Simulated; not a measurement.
## Ta (Im-3m) as a conductor: channels at the Fermi level

Is Ta (Im-3m) a good ballistic conductor?

Calculated with an electronic-structure code; plane-wave DFT, RPBE, PAW files; ballistic transport by layer matching (Landauer), zero bias.

Most raw output is cut from this account.

### 1. Set-up

The structure is cubic, space group Im-3m (No. 229). The conventional cell has a = 3.303 Å, b = 3.303 Å, c = 3.303 Å, α = 90.00°, β = 90.00°, γ = 90.00°. Nearest to Ta lie 8 Ta at 2.86 Å.

Coordinates:

```cif
data_structure
_symmetry_space_group_name_H-M 'P 1'
_symmetry_Int_Tables_number 1
_cell_length_a 2.8601
_cell_length_b 2.8601
_cell_length_c 2.8601
_cell_angle_alpha 109.471
_cell_angle_beta 109.471
_cell_angle_gamma 109.471
_cell_volume 18.01
loop_
_atom_site_label
_atom_site_type_symbol
_atom_site_fract_x
_atom_site_fract_y
_atom_site_fract_z
_atom_site_occupancy
Ta1 Ta 0.00000 0.00000 0.00000 1
```

### 2. Ground state

A single point of the primitive cell comes first: the pressure and the density of states show where the cell and the Fermi level stand, and the states by energy give velocity sums over the whole Fermi surface.

File input.yaml:

```yaml
crystal:
  lattice:
    - [-1.65128, 1.65128, 1.65128]
    - [1.65128, -1.65128, 1.65128]
    - [1.65128, 1.65128, -1.65128]
  atoms:
    - { symbol: Ta, position: [0.0, 0.0, 0.0] }
hamiltonian:
  xc: rpbe
scf:
  occupations: { method: fermi_dirac, width: 0.05 }
kpoints:
  mp_grid: { grid: [17, 17, 17] }
output:
  states_by_energy: { minimum_broadening: 0.025 }
  dos: { projected: false, e_range: [-8, 6], de: 0.05 }
  forces: true
  stress: true
```

The run is started by

```console
$ dft run input.yaml --threads 2 --pin off --max-ram 4096MiB --backend cpu --events-out ev --progress --plain --runs-dir out
```

Run time: 72 s. Hardware: 2 threads of Arm Neoverse V1, shared host; peak memory 0.81 GiB; 2.3 min of CPU time.

Numbers from this step:

```yaml
free_energy: -9944.7981 eV
energy_at_zero_smearing: -9944.7927 eV
fermi_energy: 18.74 eV
pressure: 6.519 GPa
```

The density of states has structure finer than the step of the table below, so its rows give means over 0.5 eV, whole bins alone (the curve runs from -8 to 4.6 eV). Peaks (eV: height): -2.90: 1.25, -1.40: 2.90, -0.25: 2.17, 3.90: 1.28.

Cut short of the highest computed levels, where the bands run out. The density of states by energy, zero at the Fermi level; means over each step:

```csv
energy (eV),density of states (states/eV a cell)
-7.5,0.0370
-7.0,0.0634
-6.5,0.0879
-6.0,0.115
-5.5,0.151
-5.0,0.205
-4.5,0.382
-4.0,0.638
-3.5,0.777
-3.0,1.08
-2.5,0.679
-2.0,0.363
-1.5,1.64
-1.0,1.43
-0.5,1.54
0.0,1.44
0.5,0.775
1.0,0.310
1.5,0.276
2.0,0.547
2.5,0.742
3.0,0.876
3.5,1.10
4.0,1.13
```

The pressure of 6.5 GPa shows that this functional would expand the cell, by an amount that the stiffness sets; the lattice is kept as given.

### 3. Current along the normal of (100)

The cell is set up so that its first two vectors span the (100) plane. A perfect crystal passes every channel, so the count of right-moving states at the Fermi level is the result. The mesh across the current, 26×26, is finer than the density's, because channels open and close sharply across the zone. Energies from -0.27 to 0.27 eV in steps of 0.036 eV cover the slope of the Fermi function at 300 K, so the program can form a conductance.

System of this step: Ta. It takes space group Im-3m (No. 229, cubic). Conventional cell: a = 3.303 Å, b = 3.303 Å, c = 3.303 Å, α = 90.00°, β = 90.00°, γ = 90.00°. Ta has 8 Ta at 2.86 Å nearest. built on the (1 0 0) plane.

File input.yaml:

```yaml
crystal:
  lattice:
    - [3.30256, 0.0, 0.0]
    - [0.0, 3.30256, 0.0]
    - [0.0, 0.0, 3.30256]
  atoms:
    - { symbol: Ta, position: [0.0, 0.0, 0.0] }
    - { symbol: Ta, position: [0.5, 0.5, 0.5] }
hamiltonian:
  xc: rpbe
scf:
  occupations: { method: fermi_dirac, width: 0.05 }
kpoints:
  mp_grid: { grid: [12, 12, 12] }
output:
  transmission:
    leads: [[0, 0]]
    kmesh: [26, 26]
    e_range: [-0.27, 0.27]
    de: 0.036
```

The job ended after 88 s (2 threads; peak memory 0.32 GiB; 2.8 min of CPU time).

This step gave:

| Item | Value |
| --- | --- |
| free energy | -19889.5926 eV |
| energy at zero smearing | -19889.5812 eV |
| Fermi energy | 18.73 eV |
| cell area | 10.91 Å² |
| ballistic conductance of the lead | 1.80e15 S/m² |
| estimated errors of the lead's conductance | 0, 3, 0.1 % (band edges, k-mesh, distance from neutral) |
| lead conductance per cell | 2.537 G₀ |

Per spin. Open channels, zone mean, lead against energy, zero at the Fermi level:

```csv
energy (eV),"open channels, zone mean, lead"
-0.270,3.18
-0.234,3.00
-0.198,3.00
-0.162,2.83
-0.126,2.81
-0.090,2.76
-0.054,2.63
-0.018,2.57
0.018,2.51
0.054,2.47
0.090,2.34
0.126,2.29
0.162,2.25
0.198,2.20
0.234,2.13
0.270,2.04
```

Open channels over k1 and k2. At -0.0180 eV from the Fermi level (the log's summary may quote the solved energy on the other side of it).

Ten even steps from '0' (0.00) to '9' (5.00):
```
44444244688888888864424444
44444204668888888664024444
44442206668999998666022444
44422022269999999622202244
42220222246999996422220222
44002222446666666442222004
44462224446666666444222644
46662244466666666644422666
88666444666666666664446668
88889666666222226666669888
88899966662222222666699988
88899966662222222666699988
88899966662222222666699988
88899966662222222666699988
88899966662222222666699988
88889666666222226666669888
88666444666666666664446668
46662244466666666644422666
44462224446666666444222644
44002222446666666442222004
42220222246999996422220222
44422022269999999622202244
44442206668999998666022444
44444204668888888664024444
44444244688888888864424444
44444444488888888844444444
```
Columns: k1 (b1) from -0.5 to 0.462; rows upwards: k2 (b2) from -0.5 to 0.462.

K parallel (0, 0); listed up to 1.5 Å⁻¹. Table of Im kz of the slowest decaying states by energy, zero at the Fermi level:

```csv
energy (eV),decay 1 (Å⁻¹),decay 2 (Å⁻¹),decay 3 (Å⁻¹),decay 4 (Å⁻¹)
-0.270,0.367,0.574,0.586,0.971
-0.234,0.368,0.566,0.575,0.967
-0.198,0.369,0.557,0.565,0.964
-0.162,0.370,0.548,0.555,0.960
-0.126,0.371,0.538,0.544,0.956
-0.090,0.372,0.529,0.533,0.952
-0.054,0.372,0.519,0.522,0.948
-0.018,0.373,0.509,0.510,0.945
0.018,0.374,0.498,0.498,0.941
0.054,0.374,0.486,0.487,0.937
0.090,0.375,0.474,0.476,0.933
0.126,0.376,0.461,0.464,0.929
0.162,0.376,0.448,0.451,0.925
0.198,0.377,0.435,0.438,0.921
0.234,0.377,0.421,0.425,0.917
0.270,0.378,0.406,0.410,0.913
```

The program's largest error estimate for it is 3 %, from the k-mesh.

By hand: G/A = G0 N/A = 7.748×10⁻⁵ S × 2.537 / 10.91×10⁻²⁰ m² = 1.80×10¹⁵ S/m², with N the thermal mean of the channels per spin.

### 4. Current along the normal of (110)

The cell is set up so that its first two vectors span the (110) plane. A perfect crystal passes every channel, so the count of right-moving states at the Fermi level is the result.

This run holds the same structure in another cell (a 3.303 → 2.860 Å, b 3.303 → 2.860 Å, c 3.303 → 4.671 Å, γ 90.0 → 109.5°).

File input.yaml:

```yaml
crystal:
  lattice:
    - [2.8601008575, 0.0, 0.0]
    - [-0.9533669525, 2.6965289483, 0.0]
    - [0.0, 0.0, 4.6705251426]
  atoms:
    - { symbol: Ta, position: [0.0, 0.0, 0.0] }
    - { symbol: Ta, position: [0.5, 0.5, 0.5] }
hamiltonian:
  xc: rpbe
scf:
  occupations: { method: fermi_dirac, width: 0.05 }
kpoints:
  mp_grid: { grid: [15, 15, 9] }
output:
  transmission:
    leads: [[0, 0]]
    kmesh: [30, 30]
    e_range: [-0.27, 0.27]
    de: 0.036
```

The job ended after 3.4 min (2 threads; peak memory 0.41 GiB; 3.9 min of CPU time).

Numbers from this step:

| Quantity | Value |
| --- | --- |
| free energy | -19889.5930 eV |
| energy at zero smearing | -19889.5820 eV |
| cell area | 7.712 Å² |
| ballistic conductance of the lead | 1.75e15 S/m² |
| estimated errors of the lead's conductance | 0, 3.7, 0.4 % (band edges, k-mesh, distance from neutral) |
| lead conductance per cell | 1.741 G₀ |

Per spin. The open channels, zone mean, lead by energy, zero at the Fermi level:

```csv
energy (eV),"open channels, zone mean, lead"
-0.270,2.10
-0.234,2.06
-0.198,2.02
-0.162,1.96
-0.126,1.89
-0.090,1.83
-0.054,1.80
-0.018,1.75
0.018,1.74
0.054,1.66
0.090,1.63
0.126,1.58
0.162,1.52
0.198,1.49
0.234,1.44
0.270,1.40
```

Open channels over k1 and k2. At -0.0180 eV from the Fermi level (the log's summary may quote the solved energy on the other side of it).

Ten even steps from '0' (0.00) to '9' (3.00), each cell a mean:
```
666666333604666666679333366666
666666333630666666899633366666
666666333660166666999933336666
555555333566000444777333333555
333333333366000002333333333333
333333336699555366666333334433
433666447786677997766643359955
640226669766899999986663399997
666610006679999999999663299966
666660006699999999999861066666
666664004999999999999940066666
666666006999999999999660006666
666888136699999999998660003666
669999336679999999976695550116
577997335666889988667885566622
333553333466667566689663344444
333333333333330000077333333333
444433333355522200066433344444
666653333799966644026633366666
666666333899966666605633366666
666666333398666666630633366666
666666333376666666664433366666
```
Columns: k1 (b1) from -0.5 to 0.467; rows upwards: k2 (b2) from -0.5 to 0.467.

K parallel (0, 0); listed up to 1.5 Å⁻¹. The Im kz of the slowest decaying states by energy, zero at the Fermi level:

```csv
energy (eV),decay 1 (Å⁻¹),decay 2 (Å⁻¹),decay 3 (Å⁻¹),decay 4 (Å⁻¹)
-0.270,0.113,0.407,0.800,1.19
-0.234,0.0940,0.400,0.792,1.19
-0.198,0.0698,0.392,0.784,1.18
-0.162,0.0284,0.385,0.776,1.18
-0.126,0.378,0.768,1.18,-
-0.090,0.370,0.759,1.17,-
-0.054,0.362,0.750,1.17,-
-0.018,0.354,0.741,1.17,-
0.018,0.346,0.732,1.16,-
0.054,0.337,0.723,1.16,-
0.090,0.329,0.713,1.16,-
0.126,0.320,0.704,1.15,-
0.162,0.310,0.694,1.15,-
0.198,0.301,0.683,1.14,-
0.234,0.291,0.672,1.14,-
0.270,0.281,0.661,1.14,-
```

The ballistic conductance of the lead is 1.7e15 S/m², 2.9 % under the 1.8e15 S/m² of the last finished run, within the error estimates, leads' steps apart, of 3 and 3.7 %.

### 5. Current along the normal of (111)

The cell is set up so that its first two vectors span the (111) plane. A perfect crystal passes every channel, so the count of right-moving states at the Fermi level is the result.

System of this step: Ta. Symmetry: Im-3m, No. 229, cubic system. The conventional cell has a = 3.303 Å, b = 3.303 Å, c = 3.303 Å, α = 90.00°, β = 90.00°, γ = 90.00°. Nearest to Ta lie 8 Ta at 2.86 Å. built on the (1 1 1) plane.

File input.yaml:

```yaml
crystal:
  lattice:
    - [4.6705251426, 0.0, 0.0]
    - [-2.3352625713, 4.0447934225, 0.0]
    - [0.0, 0.0, 2.8601008575]
  atoms:
    - { symbol: Ta, position: [0.0, 0.0, 0.0] }
    - { symbol: Ta, position: [0.3333333333, 0.6666666667, 0.3333333333] }
    - { symbol: Ta, position: [0.6666666667, 0.3333333333, 0.6666666667] }
hamiltonian:
  xc: rpbe
scf:
  occupations: { method: fermi_dirac, width: 0.05 }
kpoints:
  mp_grid: { grid: [10, 10, 14] }
output:
  transmission:
    leads: [[0, 0]]
    kmesh: [20, 20]
    e_range: [-0.27, 0.27]
    de: 0.036
```

The job ended after 5.9 min (2 threads; peak memory 0.42 GiB; 7.4 min of CPU time).

Numbers from this step:

* free energy: -29834.3962 eV
* energy at zero smearing: -29834.3809 eV
* Fermi energy: 18.74 eV
* cell area: 18.89 Å²
* ballistic conductance of the lead: 1.73e15 S/m²
* estimated errors of the lead's conductance: 0, 2.5, 1 % (band edges, k-mesh, distance from neutral)
* lead conductance per cell: 4.216 G₀

Per spin. Table of open channels, zone mean, lead by energy, zero at the Fermi level:

```csv
energy (eV),"open channels, zone mean, lead"
-0.270,5.03
-0.234,5.00
-0.198,4.96
-0.162,4.85
-0.126,4.69
-0.090,4.49
-0.054,4.27
-0.018,4.30
0.018,4.16
0.054,4.07
0.090,3.89
0.126,3.82
0.162,3.73
0.198,3.67
0.234,3.55
0.270,3.37
```

Open channels over k1 and k2. At -0.0180 eV from the Fermi level (the log's summary may quote the solved energy on the other side of it).

Ten even steps from '_' (3.00) to '@' (6.00):
```
----****************--------------------
--**********@@**********--------__------
--**********@@@@**********------____----
--************__************----______--
__************____************__--------
--**@@@@******______******@@@@**--------
--****@@____________________@@****------
--********__________________********----
--**********________________**********--
----**********______________**********--
----**********________________**********
------********__________________********
--------****@@____________________@@****
----------**@@@@******______******@@@@**
__--------__************____************
----______----************__************
------____------**********@@@@**********
--------__--------**********@@**********
----------------------****************--
----------__------------------__--------
```
Columns: k1 (b1) from -0.5 to 0.45; rows upwards: k2 (b2) from -0.5 to 0.45.

K parallel (0, 0); listed up to 1.5 Å⁻¹. Im kz of the slowest decaying states against energy, zero at the Fermi level:

```csv
energy (eV),decay 1 (Å⁻¹),decay 2 (Å⁻¹),decay 3 (Å⁻¹),decay 4 (Å⁻¹)
-0.270,0.244,0.377,0.400,1.04
-0.234,0.249,0.370,0.408,1.04
-0.198,0.253,0.363,0.417,1.03
-0.162,0.257,0.356,0.425,1.02
-0.126,0.261,0.349,0.432,1.02
-0.090,0.264,0.342,0.439,1.01
-0.054,0.268,0.334,0.447,1.00
-0.018,0.272,0.327,0.453,0.995
0.018,0.275,0.319,0.460,0.988
0.054,0.278,0.311,0.466,0.981
0.090,0.281,0.302,0.472,0.973
0.126,0.285,0.294,0.478,0.966
0.162,0.285,0.288,0.484,0.958
0.198,0.276,0.290,0.489,0.950
0.234,0.267,0.293,0.495,0.942
0.270,0.257,0.296,0.500,0.934
```

The ballistic conductance of the lead is 1.7e15 S/m², 1.2 % under the 1.7e15 S/m² of the last finished run, within the error estimates, leads' steps apart, of 3.7 and 2.5 %.

### 6. Current along the normal of (221)

The cell is set up so that its first two vectors span the (221) plane. A perfect crystal passes every channel, so the count of right-moving states at the Fermi level is the result.

System of this step: Ta. It takes space group Im-3m (No. 229, cubic). The conventional cell has a = 3.303 Å, b = 3.303 Å, c = 3.303 Å, α = 90.00°, β = 90.00°, γ = 90.00°. Ta has 8 Ta at 2.86 Å nearest. built on the (2 2 1) plane.

File input.yaml:

```yaml
crystal:
  lattice:
    - [4.6705251426, 0.0, 0.0]
    - [2.3352625713, 7.0057877138, 0.0]
    - [0.0, -0.7784208571, 2.7521333333]
  atoms:
    - { symbol: Ta, position: [0.0, 0.0, 0.0] }
    - { symbol: Ta, position: [0.6, 0.8, 0.2] }
    - { symbol: Ta, position: [0.2, 0.6, 0.4] }
    - { symbol: Ta, position: [0.8, 0.4, 0.6] }
    - { symbol: Ta, position: [0.4, 0.2, 0.8] }
hamiltonian:
  xc: rpbe
scf:
  occupations: { method: fermi_dirac, width: 0.05 }
kpoints:
  mp_grid: { grid: [9, 6, 14] }
output:
  transmission:
    leads: [[0, 0]]
    kmesh: [20, 12]
    e_range: [-0.27, 0.27]
    de: 0.036
```

Wall time 59 min (2 threads); peak memory 0.99 GiB.

The run was cut off at the time limit after its SCF cycle had converged; no result of it is taken.

The program's message: “Error: SIGTERM received: cancelled by the caller after 412 completed steps of the transmission, in an analysis behind the self-consistent cycle: that cycle's result was reported, and what else the dec …”

### 7. Figures of merit

This step: plane-wave DFT, RPBE, PAW files; ballistic transport by layer matching (Landauer), zero bias; Drude sums at 300 K from the states by energy.

This step gave:

| Property | Result |
| --- | --- |
| neutral level | -0.01179 eV from the run's Fermi level |
| DOS at the Fermi level | 1.285 states/eV a cell |
| DOS at the Fermi level per atom | 1.285 states/eV an atom |
| plasma energies | 8.833, 8.833, 8.833 eV |
| r.m.s. Fermi speed | 647044 m/s |
| resistivity × relaxation time, principal values | 6.27e-22, 6.27e-22, 6.27e-22 Ω m s |
| resistivity × relaxation time | 6.27e-22 Ω m s |

Conductivity over relaxation time, 300 K, Cartesian axes of the cell (S/(m s)):

```
1594710000000000065536                  -3010                   3010
                 -3010 1594710000000000065536                   3010
                  3010                   3010 1594710000000000065536
```

Density of states, thermal kernel of 300 K against energy, zero at the neutral level; read off at these points:

```csv
energy (eV),"density of states, thermal kernel of 300 K (states/eV a cell)"
-1.50,2.02
-1.40,2.47
-1.35,2.29
-1.25,1.81
-1.20,1.63
-1.10,1.44
-1.00,1.35
-0.95,1.33
-0.85,1.33
-0.75,1.35
-0.70,1.37
-0.60,1.41
-0.55,1.42
-0.45,1.56
-0.35,1.96
-0.30,2.04
-0.20,1.79
-0.10,1.50
-0.05,1.38
0.00,1.28
0.05,1.21
0.10,1.15
0.20,1.04
0.30,0.952
0.35,0.913
0.45,0.843
0.55,0.783
0.60,0.750
0.70,0.581
0.75,0.461
0.85,0.358
0.95,0.336
1.00,0.328
1.10,0.316
1.20,0.308
1.25,0.305
1.35,0.301
1.40,0.300
1.50,0.295
```

The squared plasma energy, xx = yy = zz by chemical potential, zero at the neutral level:

```csv
chemical potential (eV),"squared plasma energy, xx = yy = zz (eV²)"
-1.50,32.9
-1.40,39.6
-1.30,43.7
-1.20,46.3
-1.10,48.4
-1.00,50.7
-0.90,53.2
-0.80,55.5
-0.65,57.0
-0.55,56.9
-0.45,60.5
-0.35,70.4
-0.25,78.1
-0.15,80.0
-0.05,79.1
0.00,78.0
0.05,76.8
0.15,73.6
0.25,69.8
0.35,65.4
0.45,60.5
0.55,55.0
0.65,49.0
0.80,42.4
0.90,39.9
1.00,38.0
1.10,36.7
1.20,35.8
1.30,35.5
1.40,35.7
1.50,36.5
```

The last column is rho x lambda for a spherical Fermi surface alone. Sharvin, by row:

```csv
run,G per area (S/m²),0.75 / (G per area) (Ω m²)
hkl100,1.80e15,4.16e-16
hkl110,1.75e15,4.29e-16
hkl111,1.73e15,4.34e-16
```

### 8. Outcome

```
Sharvin conductance along the normal of (100) : 1.8e15 S/m²
Sharvin conductance along the normal of (110) : 1.7e15 S/m²
Sharvin conductance along the normal of (111) : 1.7e15 S/m²
DOS at the Fermi level per atom               : 1.28 states/eV an atom
r.m.s. Fermi speed                            : 6.5e5 m/s
resistivity × relaxation time                 : 6.3e-22 Ω m s
```

**Reading.** Ta (Im-3m) conducts ballistically at 1.7 to 1.8×10¹⁵ S/m², above copper's free-electron value, G0 k_F²/4π = 1.14×10¹⁵ S/m² for k_F = 1.36 Å⁻¹. The mean over these directions is 1.8×10¹⁵ S/m²; for a spherical Fermi surface 3/(4 G/A) would give ρλ = 4.3×10⁻¹⁶ Ω m², and narrow wires want a small ρλ. The best direction conducts 4.2 % more than the worst; with an error estimate of up to 3.7 % on each value, that isn't resolved. This Fermi surface has several sheets, so the spherical formula is a guide alone. Not obtained: the (221) direction, whose run ended before the conductance. With the measured resistivity, 13.5 µΩ cm at 300 K (CRC Handbook of Chemistry and Physics, 84th ed., 2003, Electrical Resistivity of Pure Metals), ρτ gives a relaxation time of 4.6 fs and a mean free path near 3.0 nm. A ballistic conductance counts channels; it says nothing of how often electrons scatter. Spin-orbit coupling is left out, which matters for Ta.

[Logs are printed without paths, hosts, clocks, repeated set-up lines and the standing remarks that a program may print on its own settings, such as how far it seeks lower states.]

[Hosts, paths, dates, database ids (printed as entryN), source tags and the programs' standing remarks are cut or masked in the printed files.]
